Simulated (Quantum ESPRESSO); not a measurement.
# NaFeAs: magnetism against biaxial strain

Aim: follow moments and order energies of NaFeAs with biaxial strain.

Calculated with Quantum ESPRESSO 7.5; LDA; plane waves with GBRV 1.5 LDA potentials, no spin-orbit coupling.

## (1) The structure

The structure is tetragonal, space group P4/nmm (No. 129). The conventional cell has a = 3.877 Å, b = 3.877 Å, c = 7.322 Å, α = 90.00°, β = 90.00°, γ = 90.00°. Nearest to Na lie 5 As at 2.94 to 3.14 Å and 4 Fe at 3.26 Å. Nearest to Fe lie 4 As at 2.49 Å and 4 Fe at 2.74 Å and 4 Na at 3.26 Å. As has 4 Fe at 2.49 Å and 5 Na at 2.94 to 3.14 Å nearest. Farther neighbours are not listed.

The cell comes from Materials Project 2023-11-01, a database of computed structures, and need not be the stable phase.

## (2) Biaxial 0.94, ferro ++

Lengths in the Cartesian xy plane scale by the factor; z is kept. Atoms keep their fractional places. Seeded atoms are those given a starting moment.

The input, pw.in:

```
&CONTROL
  calculation = 'scf'
  prefix = 'pwscf'
  outdir = './tmp'
  pseudo_dir = './pseudo'
  disk_io = 'nowf'
  tprnfor = .true.
  tstress = .true.
/
&SYSTEM
  ibrav = 0
  nat = 6
  ntyp = 3
  ecutwfc = 40
  ecutrho = 280
  nbnd = 43
  occupations = 'smearing'
  smearing = 'fd'
  degauss = 0.00734986
  nspin = 2
  starting_magnetization(1) = 0
  starting_magnetization(2) = 0.175
  starting_magnetization(3) = 0
/
&ELECTRONS
  conv_thr = 1.2d-08
  electron_maxstep = 150
  mixing_beta = 0.3
/
ATOMIC_SPECIES
Na     22.9898 na_lda_v1.5.uspp.F.UPF
Fe     55.8450 fe_lda_v1.5.uspp.F.UPF
As     74.9216 as_lda_v1.uspp.F.UPF
CELL_PARAMETERS angstrom
   3.6441616568    0.0000000000    0.0000000000
   0.0000000000    3.6441616568    0.0000000000
   0.0000000000    0.0000000000    7.3221662300
ATOMIC_POSITIONS crystal
Na      0.0000000000    0.5000000000    0.3571843000
Na      0.5000000000    0.0000000000    0.6428157000
Fe      0.0000000000    0.0000000000    0.0000000000
Fe      0.5000000000    0.5000000000    0.0000000000
As      0.5000000000    0.0000000000    0.2137191700
As      0.0000000000    0.5000000000    0.7862808300
K_POINTS automatic
8 8 4 0 0 0
```

Started as:

```bash
$ OMP_NUM_THREADS=1 mpirun -n 4 pw.x -nk 4 -in pw.in > pw.out
```

The log of the run:

```text
Program PWSCF v.7.5 starts

     Message from routine setup:
     using ibrav=0 with symmetry is DISCOURAGED, use correct ibrav instead

     K-points division:     npool     =       4
     Subspace diagonalization in iterative solution of the eigenvalue problem:

     bravais-lattice index     =            0
     lattice parameter (alat)  =       6.8865  a.u.
     unit-cell volume          =     656.1928 (a.u.)^3
     number of atoms/cell      =            6
     number of atomic types    =            3
     number of electrons       =        60.00
     number of Kohn-Sham states=           43
     kinetic-energy cutoff     =      40.0000  Ry
     charge density cutoff     =     280.0000  Ry
     scf convergence threshold =      1.2E-08
     mixing beta               =       0.3000
     number of iterations used =            8  plain     mixing
     Exchange-correlation= SLA  PZ   NOGX NOGC
                           (   1   1   0   0   0   0   0)

     celldm(1)=   6.886467  celldm(2)=   0.000000  celldm(3)=   0.000000
     celldm(4)=   0.000000  celldm(5)=   0.000000  celldm(6)=   0.000000

     crystal axes: (cart. coord. in units of alat)
               a(1) = (   1.000000   0.000000   0.000000 )
               a(2) = (   0.000000   1.000000   0.000000 )
               a(3) = (   0.000000   0.000000   2.009287 )

     reciprocal axes: (cart. coord. in units 2 pi/alat)
               b(1) = (  1.000000  0.000000  0.000000 )
               b(2) = (  0.000000  1.000000  0.000000 )
               b(3) = (  0.000000  0.000000  0.497689 )

     PseudoPot. # 1 for Na read from file:
     na_lda_v1.5.uspp.F.UPF
     Pseudo is Ultrasoft, Zval =  9.0

     PseudoPot. # 2 for Fe read from file:
     fe_lda_v1.5.uspp.F.UPF
     Pseudo is Ultrasoft + core correction, Zval = 16.0

     PseudoPot. # 3 for As read from file:
     as_lda_v1.uspp.F.UPF
     Pseudo is Ultrasoft + core correction, Zval =  5.0

     atomic species   valence    mass     pseudopotential
     Na                9.00    22.98980     Na( 1.00)
     Fe               16.00    55.84500     Fe( 1.00)
     As                5.00    74.92160     As( 1.00)

     Starting magnetic structure
     atomic species   magnetization
     Na              0.000
     Fe              0.175
     As              0.000

     16 Sym. Ops., with inversion, found ( 8 have fractional translation)

   Cartesian axes

     site n.     atom                  positions (alat units)
         1        Na     tau(   1) = (   0.0000000   0.5000000   0.7176857  )
         2        Na     tau(   2) = (   0.5000000   0.0000000   1.2916012  )
         3        Fe     tau(   3) = (   0.0000000   0.0000000   0.0000000  )
         4        Fe     tau(   4) = (   0.5000000   0.5000000   0.0000000  )
         5        As     tau(   5) = (   0.5000000   0.0000000   0.4294231  )
         6        As     tau(   6) = (   0.0000000   0.5000000   1.5798638  )

     number of k points=    45  Fermi-Dirac smearing, width (Ry)=  0.0073
                       cart. coord. in units 2pi/alat
        k(    1) = (   0.0000000   0.0000000   0.0000000), wk =   0.0039062
        k(    2) = (   0.0000000   0.0000000   0.1244223), wk =   0.0078125
        k(    3) = (   0.0000000   0.0000000  -0.2488445), wk =   0.0039062
        k(    4) = (   0.0000000   0.1250000   0.0000000), wk =   0.0156250
        k(    5) = (   0.0000000   0.1250000   0.1244223), wk =   0.0312500
        [... 40 further k-points ...]

     Dense  grid:    51817 G-vectors     FFT dimensions: (  40,  40,  75)

     Smooth grid:    22335 G-vectors     FFT dimensions: (  30,  30,  60)

     Check: negative core charge=   -0.000017
     Generating pointlists ...
     new r_m :   0.3150 (alat units)  2.1692 (a.u.) for type    1
     new r_m :   0.2719 (alat units)  1.8723 (a.u.) for type    2
     new r_m :   0.2719 (alat units)  1.8723 (a.u.) for type    3

     Initial potential from superposition of free atoms

     starting charge      57.9885, renormalised to      60.0000
     Starting wfcs are   44 randomized atomic wfcs

     Self-consistent Calculation

     iteration #  1     ecut=    40.00 Ry     beta= 0.30
     Davidson diagonalization with overlap
     ethr =  1.00E-02,  avg # of iterations =  5.2

     total energy              =    -767.78819475 Ry
     estimated scf accuracy    <       8.93645724 Ry

     total magnetization       =     1.28 Bohr mag/cell
     absolute magnetization    =     2.15 Bohr mag/cell

     iteration #  2     ecut=    40.00 Ry     beta= 0.30
     Davidson diagonalization with overlap
     ethr =  1.00E-02,  avg # of iterations =  3.0

     total energy              =    -766.91821631 Ry
     estimated scf accuracy    <      43.67071403 Ry

     total magnetization       =     1.20 Bohr mag/cell
     absolute magnetization    =     1.44 Bohr mag/cell

     [... further iterations left out ...]

     iteration # 14     ecut=    40.00 Ry     beta= 0.30
     Davidson diagonalization with overlap
     ethr =  1.02E-09,  avg # of iterations =  2.6

     total energy              =    -770.61143255 Ry
     estimated scf accuracy    <       0.00000024 Ry

     total magnetization       =     2.94 Bohr mag/cell
     absolute magnetization    =     3.21 Bohr mag/cell

     iteration # 15     ecut=    40.00 Ry     beta= 0.30
     Davidson diagonalization with overlap
     ethr =  3.98E-10,  avg # of iterations =  2.1

     Magnetic moment per site  (integrated on atomic sphere of radius R)
     atom   1 (R=0.315)  charge=  8.2627  magn=  0.0103
     atom   2 (R=0.315)  charge=  8.2627  magn=  0.0103
     atom   3 (R=0.272)  charge= 14.3107  magn=  1.4390
     atom   4 (R=0.272)  charge= 14.3107  magn=  1.4390
     atom   5 (R=0.272)  charge=  2.6615  magn= -0.0406
     atom   6 (R=0.272)  charge=  2.6615  magn= -0.0406

     End of self-consistent calculation

     [... lines left out ...]
     the Fermi energy is     9.3909 ev

!    total energy              =    -770.61143259 Ry
     estimated scf accuracy    <          8.2E-09 Ry
     smearing contrib. (-TS)   =      -0.01024754 Ry
     internal energy E=F+TS    =    -770.60118505 Ry

     The total energy is F=E-TS. E is the sum of the following terms:
     one-electron contribution =    -615.99682674 Ry
     hartree contribution      =     329.02183417 Ry
     xc contribution           =    -148.11850519 Ry
     ewald contribution        =    -335.50768729 Ry

     total magnetization       =     2.94 Bohr mag/cell
     absolute magnetization    =     3.21 Bohr mag/cell

     convergence has been achieved in  15 iterations

     Forces acting on atoms (cartesian axes, Ry/au):

     atom    1 type  1   force =     0.00000000    0.00000000    0.00307403
     atom    2 type  1   force =     0.00000000    0.00000000   -0.00307403
     atom    3 type  2   force =     0.00000000    0.00000000    0.00000000
     atom    4 type  2   force =     0.00000000    0.00000000    0.00000000
     atom    5 type  3   force =     0.00000000    0.00000000   -0.04614096
     atom    6 type  3   force =     0.00000000    0.00000000    0.04614096

     Total force =     0.065398     Total SCF correction =     0.000079

     Computing stress (Cartesian axis) and pressure

          total   stress  (Ry/bohr**3)                   (kbar)     P=      -13.84
   0.00002548   0.00000000   0.00000000            3.75        0.00        0.00
   0.00000000   0.00002548   0.00000000            0.00        3.75        0.00
   0.00000000   0.00000000  -0.00033312            0.00        0.00      -49.00

=------------------------------------------------------------------------------=
   JOB DONE.
=------------------------------------------------------------------------------=
```

It took 79 s on 4 MPI ranks of Arm Neoverse V1, shared host; peak memory 0.73 GiB.

Spin moment in the atom's sphere by atom:

| atom | spin moment in the atom's sphere (μB) |
| --- | --- |
| Na1 | 0.01 |
| Na2 | 0.01 |
| Fe3 | 1.44 |
| Fe4 | 1.44 |
| As5 | -0.04 |
| As6 | -0.04 |

Numbers from this step:

```
smearing term TS       : 0.1394 eV
pressure               : -1.384 GPa
magnetization          : 2.936 μB
absolute magnetization : 3.213 μB
final state            : ferromagnetic
```

## (3) Biaxial 0.94, antiferro +-

Edit pw.in of step 2 so:

```diff
@@ -12,6 +12,6 @@
   nat = 6
-  ntyp = 3
+  ntyp = 4
   ecutwfc = 40
   ecutrho = 280
-  nbnd = 43
+  nbnd = 40
   occupations = 'smearing'
@@ -22,3 +22,4 @@
   starting_magnetization(2) = 0.175
-  starting_magnetization(3) = 0
+  starting_magnetization(3) = -0.175
+  starting_magnetization(4) = 0
 /
@@ -31,3 +32,4 @@
 Na     22.9898 na_lda_v1.5.uspp.F.UPF
-Fe     55.8450 fe_lda_v1.5.uspp.F.UPF
+Fe1    55.8450 fe_lda_v1.5.uspp.F.UPF
+Fe2    55.8450 fe_lda_v1.5.uspp.F.UPF
 As     74.9216 as_lda_v1.uspp.F.UPF
@@ -40,4 +42,4 @@
 Na      0.5000000000    0.0000000000    0.6428157000
-Fe      0.0000000000    0.0000000000    0.0000000000
-Fe      0.5000000000    0.5000000000    0.0000000000
+Fe1     0.0000000000    0.0000000000    0.0000000000
+Fe2     0.5000000000    0.5000000000    0.0000000000
 As      0.5000000000    0.0000000000    0.2137191700
```

The log of the run:

```text
     [... lines left out ...]
Program PWSCF v.7.5 starts
     [... lines left out ...]
     number of atoms/cell      =            6
     [... lines left out ...]
     number of electrons       =        60.00
     number of Kohn-Sham states=           40
     kinetic-energy cutoff     =      40.0000  Ry
     charge density cutoff     =     280.0000  Ry
     scf convergence threshold =      1.2E-08
     [... lines left out ...]
      8 Sym. Ops. (no inversion) found
     [... lines left out ...]
     number of k points=    45  Fermi-Dirac smearing, width (Ry)=  0.0073
     [... lines left out ...]
     iteration # 18     ecut=    40.00 Ry     beta= 0.30
     [... lines left out ...]
     Magnetic moment per site  (integrated on atomic sphere of radius R)
     atom   1 (R=0.315)  charge=  8.2610  magn=  0.0000
     atom   2 (R=0.315)  charge=  8.2610  magn=  0.0000
     atom   3 (R=0.272)  charge= 14.3183  magn=  1.4835
     atom   4 (R=0.272)  charge= 14.3183  magn= -1.4832
     atom   5 (R=0.272)  charge=  2.6679  magn= -0.0000
     atom   6 (R=0.272)  charge=  2.6679  magn= -0.0000
     [... lines left out ...]
     the Fermi energy is     9.4312 ev
!    total energy              =    -770.60392138 Ry
     estimated scf accuracy    <          2.2E-09 Ry
     smearing contrib. (-TS)   =      -0.01268729 Ry
     [... lines left out ...]
     total magnetization       =     0.00 Bohr mag/cell
     absolute magnetization    =     3.30 Bohr mag/cell
     convergence has been achieved in  18 iterations
     [... lines left out ...]
     Total force =     0.087225     Total SCF correction =     0.000050
     [... lines left out ...]
          total   stress  (Ry/bohr**3)                   (kbar)     P=       -5.68
     [... lines left out ...]
```

Wall time 91 s (4 MPI ranks); peak memory 0.71 GiB; 6.1 min of CPU time.

Spin moment in the atom's sphere by atom:

| atom | spin moment in the atom's sphere (μB) |
| --- | --- |
| Na1 | 0.00 |
| Na2 | 0.00 |
| Fe3 | 1.48 |
| Fe4 | -1.48 |
| As5 | 0.00 |
| As6 | 0.00 |

Read from the output:

* smearing term TS: 0.1726 eV
* pressure: -0.568 GPa
* magnetization: 0 μB
* absolute magnetization: 3.301 μB
* final state: antiferromagnetic

## (4) Biaxial 0.94, no spin polarisation

Edit pw.in of step 3 so:

```diff
@@ -12,3 +12,3 @@
   nat = 6
-  ntyp = 4
+  ntyp = 3
   ecutwfc = 40
@@ -19,7 +19,2 @@
   degauss = 0.00734986
-  nspin = 2
-  starting_magnetization(1) = 0
-  starting_magnetization(2) = 0.175
-  starting_magnetization(3) = -0.175
-  starting_magnetization(4) = 0
 /
@@ -32,4 +27,3 @@
 Na     22.9898 na_lda_v1.5.uspp.F.UPF
-Fe1    55.8450 fe_lda_v1.5.uspp.F.UPF
-Fe2    55.8450 fe_lda_v1.5.uspp.F.UPF
+Fe     55.8450 fe_lda_v1.5.uspp.F.UPF
 As     74.9216 as_lda_v1.uspp.F.UPF
@@ -42,4 +36,4 @@
 Na      0.5000000000    0.0000000000    0.6428157000
-Fe1     0.0000000000    0.0000000000    0.0000000000
-Fe2     0.5000000000    0.5000000000    0.0000000000
+Fe      0.0000000000    0.0000000000    0.0000000000
+Fe      0.5000000000    0.5000000000    0.0000000000
 As      0.5000000000    0.0000000000    0.2137191700
```

The log of the run:

```text
     [... lines left out ...]
Program PWSCF v.7.5 starts
     [... lines left out ...]
     number of atoms/cell      =            6
     [... lines left out ...]
     number of electrons       =        60.00
     number of Kohn-Sham states=           40
     kinetic-energy cutoff     =      40.0000  Ry
     charge density cutoff     =     280.0000  Ry
     scf convergence threshold =      1.2E-08
     [... lines left out ...]
     16 Sym. Ops., with inversion, found ( 8 have fractional translation)
     [... lines left out ...]
     number of k points=    45  Fermi-Dirac smearing, width (Ry)=  0.0073
     [... lines left out ...]
     iteration # 13     ecut=    40.00 Ry     beta= 0.30
     [... lines left out ...]
     the Fermi energy is     9.4081 ev
!    total energy              =    -770.59723244 Ry
     estimated scf accuracy    <          3.8E-09 Ry
     smearing contrib. (-TS)   =      -0.01585633 Ry
     [... lines left out ...]
     convergence has been achieved in  13 iterations
     [... lines left out ...]
     Total force =     0.117126     Total SCF correction =     0.000102
     [... lines left out ...]
          total   stress  (Ry/bohr**3)                   (kbar)     P=      -33.53
     [... lines left out ...]
```

Wall time 37 s (4 MPI ranks); peak memory 0.57 GiB; 2.5 min of CPU time.

This step gave:

```yaml
smearing_term_ts: 0.2157 eV
pressure: -3.353 GPa
final_state: non-magnetic (no spin polarisation)
```

(Continued in part 2 of 2.)

[Logs and program files are shortened in this print: banners, set-up blocks, solver, clock and traceback lines can be left out without a mark of their own.]

[Logs are printed without paths, hosts, clocks, repeated set-up lines and the standing remarks that a program may print on its own settings, such as how far it seeks lower states.]

[Hosts, paths, dates, database ids (printed as entryN), source tags and the programs' standing remarks are cut or masked in the printed files.]

[Where a cell is said to come from a database of computed structures, the database is the Materials Project.]
